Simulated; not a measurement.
# Na_Si (0) in a 54-atom cell of SiC (F-43m), part 2 of 2

How does the lattice of SiC (F-43m) respond to Na_Si at charge 0, and which states lie at the filling edge? The model is a cell of 54 host atoms with 1 Si taken out and 1 Na put in.

Plane-wave PAW DFT, r2SCAN; relaxation and single points of a defect supercell.

So far: Starting point; Geometry, r2SCAN.

## Step 3: Single point

Level of this step: plane-wave PAW DFT, r2SCAN; single point of a neutral defect supercell on the structure relaxed with r2SCAN; PAW set soft_1.

This run also reports how far each state near the gap is spread, and the spin density at the nuclei.

The input, q0_M3.point/input.yaml:

```yaml
crystal:
  checkpoint: "../q0_M3.relax.run"
  host: checkpoint
basis:
  ecutwfc: 500
  xc_grid: 2
hamiltonian:
  xc: r2scan
  pseudopotentials: { kind: paw, paw: { folder: soft_1 } }
kpoints:
  mp_grid: { grid: [2, 2, 2], shift: [0.5, 0.5, 0.5] }
magnetization:
  spin_polarized: true
  initial_magnetization: 3
  spin_locking: { lock_magnetization: hard }
scf:
  occupations: { method: fermi_dirac, width: 0.01 }
  max_iter: 80
output:
  forces: true
  eigenvalues: true
  charged_corrections:
    epsilon: 7.06
    static_epsilon: 10.43
    defect_position: [0.333333, 0.666667, 0.666667]
  eigenstates: { localisation: true }
  populations: true
  efg: {}
  band_densities: [{ bands: [v1, v1] }, { bands: [c1, c1] }]
  write_density: true
  write_potential: true
  volumetric_format: npy
checkpoint:
  read: "../q0_M3.relax.run"
  write: "../q0_M3.point.run"
  compress: false
  write_wavefunctions: false
  write_every: 100000
```

Launch:

```console
> dft run input.yaml --threads 4 --pin off --max-ram 7536MiB --backend cpu --events-out ev --progress --plain --runs-dir out
```

Numbers of over 12 decimals in the logs are rounded to 6 here.

Output:

```text
[...]
crystal.checkpoint: the structure is that of <dir>, a `relax` run, at its step 6: its result, under r2scan at a charge of 0 e; 54 atoms read, 0 with a starting moment; crystal.structure_sha256 for this input is
[...]
Crystal: 54 atoms, lattice volume = 558.142 Å³
Basis set: ecut = 500 eV, 14163 PW (Γ), exchange–correlation on 144×144×144 points (8 copies of the dense FFT grid, shifted against one another)
Bands: 166, of which v1, the nominal top of the filled ones, is band 111 counted from 1 (110 counted from 0)
Symmetry: 1 space group operations
[...]
k-points: 4 of 8 (time reversal used)
[...]
Stability of the state it starts from, as read at its close in the collinear treatment: not read, because the mixer in use, unlike msr1, does not test its closes by its own steps (another_mixer); its run was given moments
Starting moments: Σ|m| = 3 μB on 54 of 54 sites; this step starts from the density that it was given
[...]
SCF iter   2: F=-24908.398762 eV  HF=-24908.398762 eV  |F-HF|=6.37e-9  |Δ(HF+E_count)|=   6.00e-9  Δρ=1.16e-6 (↑1.15e-6 ↓1.16e-6)  dr2=2.70e-8  dr2_τ=1.64e-10  dr2_m=2.18e-11  M=3.000 μB ∫|m|=3.305 μB  ethr=2.12e-11  ⟨swp⟩=7.2  Hψ=6144  notcnv=0
SCF 1 converged in 2 iterations: F = -24908.398762 eV  dr2 = 2.70e-8
[...]
this state was not tested for a lower state beside it, because the mixer in use, unlike msr1, does not test its closes by its own steps (another_mixer; see scf.mixing.algorithm and scf.lower_state_search)
SCF converged after 2 iterations
Magnetization: 3.0000 μB (112.0000 up, 109.0000 down)
Absolute magnetization: 3.3108 μB (∫|ρ↑−ρ↓|, with the PAW one-centre terms)
[...]
Per-site moments (μB) at R_I (Å): [(-0.00016132, 0.778289), (0.00155242, 0.778363), (-0.000226085, 0.778355), [... 51 left out ...]
Free energy (F): -24908.398762 eV
[...]
Internal energy: -24908.398762 eV  (E = F + TS)
E sigma→0 (E₀):  -24908.398762 eV
Fermi energy:    9.840691 (↑ 10.546564, ↓ 9.708278) eV
[...]
--- Forces (eV/Å), atoms counted from 1 ---
  atom   1  Si    -0.00068822    -0.00064215    -0.00050825
  atom   2  C     -0.00012875    -0.00135036    -0.00042300
  [... 15 atoms left out ...]
  atom  18  C     -0.00152738    -0.00163593     0.00095543
  [... 2 atoms left out ...]
  atom  21  Si    -0.01005555     0.00235052    -0.00007236
  [... 1 atom left out ...]
  atom  23  Si    -0.00134954     0.00566568    -0.00151371
  [... 6 atoms left out ...]
  atom  30  C     -0.00218166    -0.00030679    -0.00160511
  atom  31  Si    -0.00340205    -0.00315731     0.00340782
  [... 2 atoms left out ...]
  atom  34  C      0.00418280     0.00389766    -0.00737473
  atom  35  Na     0.00695598     0.00946019     0.00314077
  atom  36  C     -0.00475763    -0.00421464    -0.00258193
  [... 14 atoms left out ...]
  atom  51  Si     0.00280752    -0.00840591    -0.00161887
  [... 1 atom left out ...]
  atom  53  Si     0.00396689    -0.00232888    -0.00283590
  [... 1 atom left out ...]
  max |Σ_I F_I| component: 4.68e-3 eV/Å
--- PAW observables at the nuclei: V_zz in 10²¹ V/m², potentials from the cell's mean, atoms counted from 1 ---
  [... 34 lines on atoms farther from the defect left out ...]
  atom  18  C  V_zz =    +2.104439   η = 0.0287   by run symmetry: allowed
            electrostatic potential = -418.678552 V   contact ρ = 866.679896 e/Å³   contact ρ_s (e/Å³): all electrons +0.534032, valence +0.963132
  [... 4 lines on atoms farther from the defect left out ...]
  atom  21  Si V_zz =    -1.212951   η = 0.2332   by run symmetry: allowed
[...]
atom  23  Si V_zz =    -1.334457   η = 0.1444   by run symmetry: allowed
[...]
atom  30  C  V_zz =    +2.100802   η = 0.0289   by run symmetry: allowed
[...]
atom  31  Si V_zz =    -1.336839   η = 0.1455   by run symmetry: allowed
[...]
atom  34  C  V_zz =    +2.108388   η = 0.0290   by run symmetry: allowed
[...]
atom  35  Na V_zz =    +0.049397   η = 0.2120   by run symmetry: allowed
[...]
atom  36  C  V_zz =    +1.767052   η = 0.0012   by run symmetry: allowed
[...]
atom  51  Si V_zz =    -1.213385   η = 0.2346   by run symmetry: allowed
[...]
atom  53  Si V_zz =    -1.334804   η = 0.1464   by run symmetry: allowed
[...]
--- Band table (eV; the first three rows and the last of 8) ---
[...]
[... further k-points left out ...]
--- Löwdin populations: 54 sites ---
  site symbol       q [e]    m [muB]
     0     Si      2.9463    -0.0004
     1      C      4.9687     0.0026
  [... 15 atoms left out ...]
    17      C      4.9141     0.6540
  [... 2 atoms left out ...]
    20     Si      2.9508    -0.0237
  [... 1 atom left out ...]
    22     Si      2.9498    -0.0218
  [... 6 atoms left out ...]
    29      C      4.9145     0.6530
    30     Si      2.9497    -0.0218
  [... 2 atoms left out ...]
    33      C      4.9137     0.6551
    34     Na      8.2567     0.0154
    35      C      4.9384     0.5980
  [... 14 atoms left out ...]
    50     Si      2.9507    -0.0237
  [... 1 atom left out ...]
    52     Si      2.9498    -0.0218
  [... 1 atom left out ...]
  spilling = 0.009878 (of n_electrons = 221.000000)
--- Band densities, each state counted as filled ---
  window                                       electrons  max residual (eV)  cut levels
  bands: [v1, v1]                    1.000000 + 1.000000             3.6e-5           1
  bands: [c1, c1]                    1.000000 + 1.000000             4.0e-5           1
```

Elapsed: 46 s, on 4 threads of Arm Neoverse V2, shared host; peak memory 2.8 GiB.

States next to the filling edge at the first k-point, on the run's own zero (eigenstates.tsv). The participation number counts the atoms that a state is spread over, of 54; bands count from 0.

```csv
spin,band,energy (eV),occupation,participation,largest share on,share
down,103,8.449,1.00,33.0,C20,0.06
down,104,8.562,1.00,14.2,C36,0.13
down,105,8.571,1.00,35.5,C54,0.06
down,106,8.571,1.00,35.5,C32,0.05
down,107,9.006,1.00,36.2,C26,0.04
down,108,9.006,1.00,36.2,C48,0.05
down,109,10.647,0.00,5.4,C36,0.40
down,110,11.106,0.00,5.9,C30,0.34
down,111,11.111,0.00,5.8,C34,0.35
down,112,12.230,0.00,48.4,C36,0.03
down,113,12.238,0.00,48.3,Si9,0.03
up,106,8.471,1.00,35.1,C16,0.06
up,107,8.887,1.00,32.4,C10,0.06
up,108,8.887,1.00,32.4,C10,0.06
up,109,9.213,1.00,6.1,C36,0.37
up,110,9.523,1.00,9.0,C30,0.24
up,111,9.524,1.00,9.0,C34,0.28
up,112,12.150,0.00,49.1,Si9,0.03
up,113,12.217,0.00,48.2,Si9,0.03
up,114,12.217,0.00,48.2,Si9,0.03
up,115,12.945,0.00,44.4,Si33,0.04
up,116,12.980,0.00,45.5,Si31,0.04
```

Under r2SCAN at the first k-point of a 2×2×2 shifted mesh, the highest filled state is spin up, spread over 9 of 54 atoms, and the lowest empty one, 1.12 eV above it, is spin down, spread over 5 of 54 atoms.

Löwdin populations of the atoms near the centre, and their excess over far atoms of the same element, which can also hold differences between inequivalent host sites (the log counts sites from 0):

```
atom  distance from the centre (Å)  electrons  excess
Na35                          0.02      8.257       -
 C36                          2.16      4.938  -0.024
 C34                          2.18      4.914  -0.049
 C30                          2.18      4.914  -0.048
 C18                          2.18      4.914  -0.048
Si23                          3.09      2.950   0.005
Si53                          3.09      2.950   0.005
Si31                          3.10      2.950   0.005
```

The largest moments in the atoms' spheres: C34 0.35, C18 0.35, C30 0.34, C36 0.32, C32 0.07, C24 0.07 μB.

Isotropic hyperfine couplings from the contact spin densities (Fermi contact term with core polarisation, no dipolar part), the largest:

| atom | isotope | distance from the centre (Å) | contact spin density (e/Å³) | A (MHz) |
| --- | --- | --- | --- | --- |
| Na35 | 23Na | 0.02 | 0.894 | 52.3 |
| C36 | 13C | 2.16 | 0.541 | 30.1 |
| C34 | 13C | 2.18 | 0.535 | 29.7 |
| C18 | 13C | 2.18 | 0.534 | 29.7 |
| C30 | 13C | 2.18 | 0.533 | 29.6 |
| Si33 | 29Si | 3.10 | -0.207 | 9.1 |
| Si17 | 29Si | 3.11 | -0.206 | 9.1 |
| Si29 | 29Si | 3.10 | -0.206 | 9.0 |
| Si21 | 29Si | 3.10 | -0.202 | 8.9 |
| Si51 | 29Si | 3.10 | -0.202 | 8.8 |

Spin density in the ac plane at fractional y = 0.667, through the centre, with atoms of Si and Na within 0.45 Å of it.

Values in units of 1e-2 e/Å³, 13 rows by 16 columns, each cell a mean:
```
-0.4 -0.2 -0.1 -0.1 -0.1 -0.2 -0.2  0.0  0.0  0.0  0.0  0.0  0.0  0.0 -0.1  0.0
-0.1  0.8  1.5  0.3  0.3  1.2  0.6  0.7  0.8  0.0  0.1  0.1  0.2  0.1  0.2  1.3
 0.4  5.0  8.5  2.5  0.4  2.5  7.7  4.5  0.8  0.3  0.2  1.3  0.9  1.4  0.1  0.8
-0.5  1.9  7.9  3.9  1.5  3.0  3.9  7.3  2.0 -0.4  0.0  1.3  1.2  1.3  1.3  0.0
-0.1 -0.1  1.3  1.4  1.2  6.6  1.9  1.2  1.3  0.1 -0.1  0.2  0.3  0.1  0.4  0.2
 0.0  0.0 -0.1  0.1  0.4  1.4  2.1  1.3  0.3  0.0 -0.1  0.0  0.0 -0.1  0.0 -0.1
 0.0  0.2  0.2 -0.1  0.2  2.7  8.5  8.0  2.2  0.1 -0.1  0.2  0.2  0.0  0.0  0.0
 0.0  0.0  0.2  0.1 -0.1  0.0  2.1  4.5  1.4 -0.2 -0.1  0.1  0.2  0.0  0.0  0.0
 0.0  0.0  0.0  0.0  0.0 -0.1 -0.3  0.7  0.9 -0.2 -0.1  0.0  0.0  0.0  0.0  0.0
 0.0  0.0  0.0  0.0  0.0  0.7  0.5  0.2  0.7  0.3  0.0  0.8  0.4  0.0  0.0  0.0
 0.0  0.0  0.0  0.0  0.0  0.4  1.6  1.2  0.1 -0.1  0.2  1.6  1.3  0.2  0.0  0.0
 0.0  0.2  0.2  0.0  0.0  0.6  1.3  1.0  0.3  0.0  0.1  0.4  0.7  1.3  0.8  0.0
 0.0  0.1  0.1  0.0  0.0  0.3  1.1  1.2  0.3  0.0  0.0 -0.1  0.3  1.2  1.0  0.2
```
Columns run along a (9.2 Å), rows up along c (9.2 Å). Atoms in or near the plane, at fractional coordinates: Si at (0.00, 0.00), Si at (0.00, 0.33), Si at (0.00, 0.67), Si at (0.33, 0.00), Si at (0.33, 0.33), Na at (0.33, 0.67), Si at (0.67, 0.00), Si at (0.67, 0.33), Si at (0.67, 0.67).

Valence density in the ac plane at fractional y = 0.667, through the centre, with atoms of Si and Na within 0.45 Å of it. It is the smooth field of the valence electrons, not physical close to the nuclei.

Ten steps, logarithmic in the rise over the least value, from '0' (0 e/Å³) to '9' (18 e/Å³), each cell a mean:
```
11111111111111111111111111
22210001122210011222110012
23210000123321001233210012
23321000123332101233321011
23321000012333211233332112
23321112211233321233333222
23321137862122321123333321
12221027995111221012222221
11110005897200111111111111
22210001465100001222110011
23221000011100001233210001
23332100011110001233321001
23333211122222111233332111
23333321123333221233333221
23333321123333321123333321
02222221012322221012222221
11111111111221121111111111
22210001222211011222110011
23221001223210001233210001
23332101123321001233321001
23333211223332111233332111
23333321223333221233333221
23333321123333321123333321
01222221012222221012222221
```
Columns run along a (9.2 Å), rows up along c (9.2 Å). Atoms in or near the plane, at fractional coordinates: Si at (0.00, 0.00), Si at (0.00, 0.33), Si at (0.00, 0.67), Si at (0.33, 0.00), Si at (0.33, 0.33), Na at (0.33, 0.67), Si at (0.67, 0.00), Si at (0.67, 0.33), Si at (0.67, 0.67).

Electrostatic potential energy in the ac plane at fractional y = 0.667, through the centre, with atoms of Si and Na within 0.45 Å of it. With pseudopotentials it is smooth inside the atoms' cores, unlike the true potential.

Values in eV, 13 rows by 16 columns, each cell a mean:
```
-18 -16   7  10  -5 -17 -21   2  10   2 -16 -21  -7   9   7 -12
  2   3   9  11  10   6   1   6  11  11   7   1   4  10  11   9
  5   3   9  10   9  10   8   3   7   4   4   5  -3   6   5   3
-14   2  10   8 -15 -17   3   9   6 -15 -18 -11   2   5  -8 -21
-13 -15   8  10  -8 -26 -17   9  10  -5 -15 -18  -7   9   2 -17
 -8  -5   8  11  10   3   1   9  11  10   1  -9  -1   9  10   4
  8   1   6   9   8  10   9  10  10   8   9   6   1   8   8   8
 -8   0   0   2 -16 -12   3   3   5 -10 -16  -4  -2   3  -4 -18
-11 -11   8   5 -19  -8 -17   4   7 -10 -12 -16  -3   9  -2 -18
-17 -12   7  10   1 -14 -17   3  11   7  -9 -18  -6   9   9  -4
  7   3   8  10  10   8   4   6  10  10   9   5   4  10  10  10
  0  -2   0   4  -8  -3   1  -3   5  -4  -6   2  -4   4   0  -9
-14  -4   7   2 -21 -11 -12   5   6 -16 -13 -16   2   7  -6 -18
```
Columns run along a (9.2 Å; values clipped at the 3rd and 97th percentile), rows up along c (9.2 Å). Atoms in or near the plane, at fractional coordinates: Si at (0.00, 0.00), Si at (0.00, 0.33), Si at (0.00, 0.67), Si at (0.33, 0.00), Si at (0.33, 0.33), Na at (0.33, 0.67), Si at (0.67, 0.00), Si at (0.67, 0.33), Si at (0.67, 0.67).

From the caveats of place-levels on the r2SCAN run of this state at a 2×2×2 shifted mesh, each cut to its opening words:

- charge 0 (3 μB): its alignment with the host at atomic sites is doubtful: the mean over the far sites moves by +0.0736 eV from their farther parts to their nearer, more than [...]
- charge 0 (3 μB): flagged: stability check not made

## Step 4: Summary of results

- charge: 0
- total moment: 3.00 μB, locked in the input
- energy gained in the first finished relaxation of this state as set up: 5.05 eV, from the randomly displaced start
- largest displacement from the ideal sites: 0.30 Å
- neighbours of Na35: C 2.17, C 2.17, C 2.18, C 2.18, Si 3.09, Si 3.09, Si 3.09, Si 3.10, Si 3.10, Si 3.10, Si 3.10, Si 3.10, Si 3.10, Si 3.11 Å
- move of Na35 off its site: 0.02 Å
- highest filled state at the first k-point: spin up, spread over 9 of 54 atoms
- lowest empty state at the first k-point: 1.12 eV above it, spin down, spread over 5 of 54 atoms
- largest moment in an atom's sphere: 0.35 μB on C34; 3 others come within a tenth of that
- largest contact hyperfine coupling: 52 MHz (23Na, Na35)

What this shows: At charge 0 the cell relaxes by 5.05 eV from its start (a figure that depends in part on that start) in its first finished relaxation; after the last one (r2SCAN) atoms stand up to 0.30 Å from the ideal sites; at the first k-point the highest filled state is spread over 9 of 54 atoms and the lowest empty one lies 1.12 eV above it. place-levels (r2SCAN) holds charge 0 at 3 μB (lowest) and 1 μB (0.04 eV over the lowest), and puts (+1/0) at 0.32 eV and (0/−1) at 1.15 eV above the valence top, with a gap of 1.71 eV. The energy fell by 5.049 eV from the randomly displaced start; against the sites as typed, C34 ends farthest off, by 0.30 Å, once the mean shift is taken out. Limits: r2SCAN makes the gap too small and tends to spread out bound carriers.

[Logs are printed without paths, hosts, clocks, repeated set-up lines and the standing remarks that a program may print on its own settings, such as how far it seeks lower states.]

[Hosts, paths, dates, database ids (printed as entryN), source tags and the programs' standing remarks are cut or masked in the printed files.]

[A defect's name tells the site on which it was built; relaxed atoms can leave that site.]

[For some hosts the program warned that the k-mesh of the response run may be too coarse for force constants and the static dielectric constant; such warnings are not shown here.]
